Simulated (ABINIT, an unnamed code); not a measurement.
## How the form of the self-energy moves the gap of K2Se (Fm-3m)

Wanted: the gap of K2Se (Fm-3m) under several approximations, with cost.

Calculated with ABINIT 10.8.3; LDA and many-body steps on it, plane waves.

### Step 1. Set-up

The structure is cubic, space group Fm-3m (No. 225). The conventional cell has a = 7.676 Å, b = 7.676 Å, c = 7.676 Å, α = 90.00°, β = 90.00°, γ = 90.00°. Nearest to K lie 4 Se at 3.32 Å. Nearest to Se lie 8 K at 3.32 Å. Farther neighbours and most contacts between anions are not listed.

The cell and positions come from the Crystallography Open Database and are kept as given unless a step says otherwise.

### Step 2. Empty states on the mesh, 2×2×2 mesh, 224 bands

This step: ABINIT 10.8.3; DFT, LDA, plane waves, norm-conserving pseudopotentials.

The sums over transitions need many empty states on a uniform mesh; this step solves for them.

Input file run.abi:

```
acell 3*1.0 Angstrom
rprim 
  0.000000000000 3.838000000000 3.838000000000
  3.838000000000 0.000000000000 3.838000000000
  3.838000000000 3.838000000000 0.000000000000
ntypat 2
znucl 19 34
natom 3
typat 1 1 2
xred 
  0.250000000000 0.250000000000 0.250000000000
  0.750000000000 0.750000000000 0.750000000000
  0.000000000000 0.000000000000 0.000000000000
pp_dirpath "pseudos"
pseudos "K.upf, Se.upf"
ecut 48
ngkpt 2 2 2
nshiftk 1
shiftk 0 0 0
kptopt 1
chksymbreak 0
iscf -2
irdden 1
istwfk *1
nband 224
nbdbuf 20
tolwfr 1e-09
nstep 60
prtvol 0
indata_prefix "in"
outdata_prefix "out"
tmpdata_prefix "tmp"
```

Run with:

```sh
$ OMP_NUM_THREADS=1 mpirun -n 4 abinit run.abi > log
```

Numbers of over 12 decimals in the logs are rounded to 6 here.

Log:

```text
.Version 10.8.3 of ABINIT. v10.8.2 released Aug 2026.

 Symmetries : space group Fm -3 m (#225); Bravais cF (face-center cubic)
[... echo of the input left out ...]
== DATASET  1 ==================================================================
-   mpi_nproc: 4, omp_nthreads: 1 (-1 if OMP is not activated)
-    --> not optimal distribution: autoparal keyword recommended in input file <--

--- !DatasetInfo
iteration_state: {dtset: 1, }
dimensions: {natom: 3, nkpt: 3, mband: 224, nsppol: 1, nspinor: 1, nspden: 1, mpw: 12150, }
cutoff_energies: {ecut:  48.0, pawecutdg:  -1.0, }
[...]
2.90549    2.90549    2.93062    2.93062    2.93062    2.95518    2.95518    2.95518
   3.01411    3.01412    3.01418    3.04046    3.04279    3.05668    3.05755    3.07210
 prteigrs : prtvol=0 or 1, do not print more k-points.

== END DATASET(S) ==============================================================
================================================================================

 -outvars: echo values of variables after computation  --------
            nband         224
             nkpt           3
          spgroup         225
 [... the other variables as echoed above ...]

 Calculation completed.
```

Run time: 1.9 min. Hardware: 4 MPI ranks of Arm Neoverse V1, shared host; peak memory 0.49 GiB; 7.8 min of CPU time.

This step gave:

```yaml
gap: 1.896 eV
k_of_the_valence_top: 0.5, 0.5, 0
k_of_the_conduction_bottom: 0, 0, 0
least_direct_gap: 2.037 eV
k_points_computed: 3
lowest_point_of_the_top_converged_band_above_the_valence_top: 72.8378 eV
```

On this mesh the gap is 1.896 eV.

The density comes from a self-consistent run that is not shown.

### Step 3. Screening, 2×2×2 mesh, 95 bands, screening to 114.3 eV

The RPA dielectric matrix is built and inverted for each q.

This step: RPA screening on LDA, plane waves, norm-conserving pseudopotentials.

Changes to run.abi since step 2:

```diff
@@ -21,10 +21,11 @@
 chksymbreak 0
-iscf -2
-irdden 1
 istwfk *1
-nband 224
-nbdbuf 20
-tolwfr 1e-09
-nstep 60
-prtvol 0
+occopt 1
+irdwfk 1
+optdriver 3
+nband 95
+ecuteps 4.2
+inclvkb 2
+awtr 1
+symchi 1
 indata_prefix "in"
```

Log:

```text
.Version 10.8.3 of ABINIT. v10.8.2 released Aug 2026.

 Symmetries : space group Fm -3 m (#225); Bravais cF (face-center cubic)
[... echo of the input left out ...]
== DATASET  1 ==================================================================
-   mpi_nproc: 4, omp_nthreads: 1 (-1 if OMP is not activated)

--- !DatasetInfo
iteration_state: {dtset: 1, }
dimensions: {natom: 3, nkpt: 3, mband: 95, nsppol: 1, nspinor: 1, nspden: 1, mpw: 12150, }
cutoff_energies: {ecut:  48.0, pawecutdg:  -1.0, }
electrons: {nelect:   4.20000000E+01, charge:   0.00000000E+00, occopt:   1.00000000E+00, tsmear:   1.00000000E-02, }

 SCREENING: Calculation of the susceptibility and dielectric matrices

 Based on a program developped by R.W. Godby, V. Olevano, G. Onida, and L. Reining.
 Incorporated in ABINIT by V. Olevano, G.-M. Rignanese, and M. Torrent.
.Using double precision arithmetic ; gwpc =  8

[... cell and pseudopotentials left out ...]
--------------------------------------------------------------------------------

 ==== K-mesh for the wavefunctions ====
 Number of points in the irreducible wedge :     3
[... list of points left out ...]
 Together with 48 symmetry operations and time-reversal symmetry
 yields     8 points in the full Brillouin Zone.

 ==== Q-mesh for the screening function ====
 Number of points in the irreducible wedge :     3
[... list of points left out ...]
 Together with 48 symmetry operations and time-reversal symmetry
 yields     8 points in the full Brillouin Zone.

 setmesh: FFT mesh size selected  =    45x   45x   45
          total number of points  =        91125

 vcoul_init : cutoff-mode = AUXILIARY_FUNCTION
 q-points for optical limit:   1
     1)      0.000010    0.000020    0.000030

- screening: taking advantage of time-reversal symmetry
- Maximum band index for partially occupied states nbvw = 21
- Remaining bands to be divided among processors   nbcw = 74
- Number of bands treated by each node ~18

 Number of electrons calculated from density =   42.0000; Expected =   42.0000
 average of density, n =  0.055044
 r_s =    1.6308
 omega_plasma =   22.6313 [eV]

 calculating chi0 at frequencies [eV] :
  1    0.000000E+00    0.000000E+00
  2    0.000000E+00    2.263130E+01

--------------------------------------------------------------------------------
  q-point number  1        q = ( 0.000000, 0.000000, 0.000000) [r.l.u.]
--------------------------------------------------------------------------------
[... chi0 elements left out ...]
 For q-point:  0.000010 0.000020 0.000030
  dielectric constant =   4.5328
  dielectric constant without local fields =   5.5602

  Average fulfillment of the sum rule on Im[epsilon] for q-point    1 :     37.22  [%]
[... wings left out ...]
  q-point number  2        q = ( 0.500000, 0.000000, 0.000000) [r.l.u.]
--------------------------------------------------------------------------------
[... chi0 elements left out ...]
  Average fulfillment of the sum rule on Im[epsilon] for q-point    2 :     41.34  [%]

 [... 1 further q-points ...]
```

Run time: 16 s. Hardware: 4 MPI ranks; peak memory 1.3 GiB.

This step gave:

```
ε∞ with local fields, on this mesh, along the program's q direction : 4.533
the same without local fields                                       : 5.560
plasma frequency                                                    : 22.63 eV
plane waves in the screening matrix                                 : 331
```

Local fields lower ε∞ by 18 %. On a Γ-centred mesh this coarse the value itself is usually too large, while a short band sum pulls it down.

### Step 4. G0W0, Godby-Needs plasmon pole

The self-energy is evaluated for the states that the input lists, and the levels follow from it, in one-shot runs by the linearised quasiparticle equation.

This step: G0W0 on LDA, plane waves, norm-conserving pseudopotentials.

Changes to run.abi since step 3:

```diff
@@ -24,8 +24,17 @@
 irdwfk 1
-optdriver 3
+optdriver 4
 nband 95
+gwcalctyp 0
+ecutsigx 48
+symsigma 1
+nkptgw 2
+kptgw 
+  0.5000000000 0.5000000000 0.0000000000
+  0.0000000000 0.0000000000 0.0000000000
+bdgw 
+  20 23
+  19 24
 ecuteps 4.2
-inclvkb 2
-awtr 1
-symchi 1
+irdscr 1
+ppmodel 1
 indata_prefix "in"
```

Log:

```text
.Version 10.8.3 of ABINIT. v10.8.2 released Aug 2026.

 Symmetries : space group Fm -3 m (#225); Bravais cF (face-center cubic)
[... echo of the input left out ...]
== DATASET  1 ==================================================================
-   mpi_nproc: 4, omp_nthreads: 1 (-1 if OMP is not activated)

--- !DatasetInfo
iteration_state: {dtset: 1, }
dimensions: {natom: 3, nkpt: 3, mband: 95, nsppol: 1, nspinor: 1, nspden: 1, mpw: 12150, }
cutoff_energies: {ecut:  48.0, pawecutdg:  -1.0, }
electrons: {nelect:   4.20000000E+01, charge:   0.00000000E+00, occopt:   1.00000000E+00, tsmear:   1.00000000E-02, }

 SIGMA: Calculation of the GW corrections

 Based on a program developped by R.W. Godby, V. Olevano, G. Onida, and L. Reining.
 Incorporated in ABINIT by V. Olevano, G.-M. Rignanese, and M. Torrent.
.Using double precision arithmetic ; gwpc =  8

[... cell and pseudopotentials left out ...]
--------------------------------------------------------------------------------

 ==== K-mesh for the wavefunctions ====
 Number of points in the irreducible wedge :     3
[... list of points left out ...]
 Together with 48 symmetry operations and time-reversal symmetry
 yields     8 points in the full Brillouin Zone.

 ==== Q-mesh for screening function ====
 Number of points in the irreducible wedge :     3
[... list of points left out ...]
 Together with 48 symmetry operations and time-reversal symmetry
 yields     8 points in the full Brillouin Zone.

 vcoul_init : cutoff-mode = AUXILIARY_FUNCTION
 q-points for optical limit:   1
     1)      0.000010    0.000020    0.000030
 setmesh: FFT mesh size selected  =    64x   64x   64
          total number of points  =       262144

 Number of electrons calculated from density =   42.0000; Expected =   42.0000
 average of density, n =  0.055044
 r_s =    1.6308
 omega_plasma =   22.6313 [eV]

 === KS Band Gaps ===
  >>>> For spin  1
   Minimum direct gap =   2.0370 [eV], located at k-point      :   0.0000  0.0000  0.0000
   Fundamental gap    =   1.8954 [eV], Top of valence bands at :   0.5000  0.5000  0.0000
                                       Bottom of conduction at :   0.0000  0.0000  0.0000
 SIGMA fundamental parameters:
 PLASMON POLE MODEL  1
 number of plane-waves for SigmaX                12039
 number of plane-waves for SigmaC and W            331
 number of plane-waves for wavefunctions         12039
 number of bands                                    95
 number of independent spin polarizations            1
 number of spinorial components                      1
 number of k-points in IBZ                           3
 number of q-points in IBZ                           3
 number of symmetry operations                      48
 number of k-points in BZ                            8
 number of q-points in BZ                            8
 number of frequencies for dSigma/dE                 9
 frequency step for dSigma/dE [eV]                0.25
 number of omega for Sigma on real axis              0
 max omega for Sigma on real axis  [eV]           0.00
 zcut for avoiding poles [eV]                     0.10

 EPSILON^-1 parameters (SCR file):
 dimension of the eps^-1 matrix on file            331
 dimension of the eps^-1 matrix used               331
 number of plane-waves for wavefunctions         12039
 number of bands                                    95
 number of q-points in IBZ                           3
 number of frequencies                               2
 number of real frequencies                          1
 number of imag frequencies                          1

 matrix elements of self-energy operator (all in [eV])

 Perturbative Calculation

--- !SelfEnergy_ee
iteration_state: {dtset: 1, }
kpoint     : [   0.500,    0.500,    0.000, ]
spin       : 1
KS_gap     :    3.186
QP_gap     :    4.255
Delta_QP_KS:    1.068
data: !SigmaeeData |
     Band     E0 <VxcDFT>   SigX SigC(E0)      Z dSigC/dE  Sig(E)    E-E0       E
       20   1.333 -12.865 -15.166   1.894   0.794  -0.260 -13.188  -0.323   1.009
       21   1.333 -12.865 -15.166   1.894   0.794  -0.260 -13.188  -0.323   1.009
       22   4.519  -6.138  -2.411  -2.839   0.838  -0.193  -5.393   0.745   5.264
       23   6.073  -8.433  -3.605  -3.072   0.830  -0.205  -6.977   1.457   7.529

--- !SelfEnergy_ee
iteration_state: {dtset: 1, }
kpoint     : [   0.000,    0.000,    0.000, ]
spin       : 1
KS_gap     :    2.037
QP_gap     :    3.217
Delta_QP_KS:    1.180
data: !SigmaeeData |
     Band     E0 <VxcDFT>   SigX SigC(E0)      Z dSigC/dE  Sig(E)    E-E0       E
       19   1.191 -12.522 -14.767   1.874   0.793  -0.261 -12.816  -0.294   0.897
       20   1.191 -12.522 -14.767   1.874   0.793  -0.261 -12.816  -0.294   0.897
       21   1.191 -12.522 -14.767   1.874   0.793  -0.261 -12.816  -0.294   0.897
       22   3.228  -7.106  -3.228  -2.818   0.836  -0.196  -6.219   0.886   4.114
       23   6.490  -8.961  -3.837  -3.052   0.830  -0.205  -7.242   1.719   8.209
       24   6.490  -8.961  -3.837  -3.052   0.830  -0.205  -7.242   1.719   8.209

== END DATASET(S) ==============================================================
================================================================================

 -outvars: echo values of variables after computation  --------
           etotal      0.0000000000E+00
            nband          95
             nkpt           3
          spgroup         225
 [... the other variables as echoed above ...]

 Calculation completed.
```

It took 9.5 s on 4 MPI ranks; peak memory 1.2 GiB.

This step gave:

```yaml
g0w0_gap_on_the_points_computed: 3.105 eV
starting_gap_on_the_mesh: 1.896 eV
k_of_the_valence_top: 0.5, 0.5, 0
k_of_the_conduction_bottom: 0, 0, 0
z_at_the_valence_top: 0.794
z_at_the_conduction_bottom: 0.836
least_direct_g0w0_gap_on_the_computed_points: 3.217 eV
```

The gap on the mesh goes from 1.90 eV to 3.10 eV, a correction of +1.21 eV.

[end of part 1 of 2]

[Paths, hosts, dates, memory and timing lines, banners, echoed tables and standing remarks are left out of the program output.]

[Logs are printed without paths, hosts, clocks, repeated set-up lines and the standing remarks that a program may print on its own settings, such as how far it seeks lower states.]

[Runs of the session that timed out or met a known fault of the program may be left out.]

[Hosts, paths, dates, database ids (printed as entryN), source tags and the programs' standing remarks are cut or masked in the printed files.]

[G0W0 gaps are taken among the corrected bands and points alone; a level outside them can change the order at an edge.]

[Where the unnamed code stands beside ABINIT at settings called matched, ABINIT's density can come from a denser mesh and the files from another edition; pairs whose starting gaps differed by over 0.03 eV were left out, so agreement reads better than it is.]
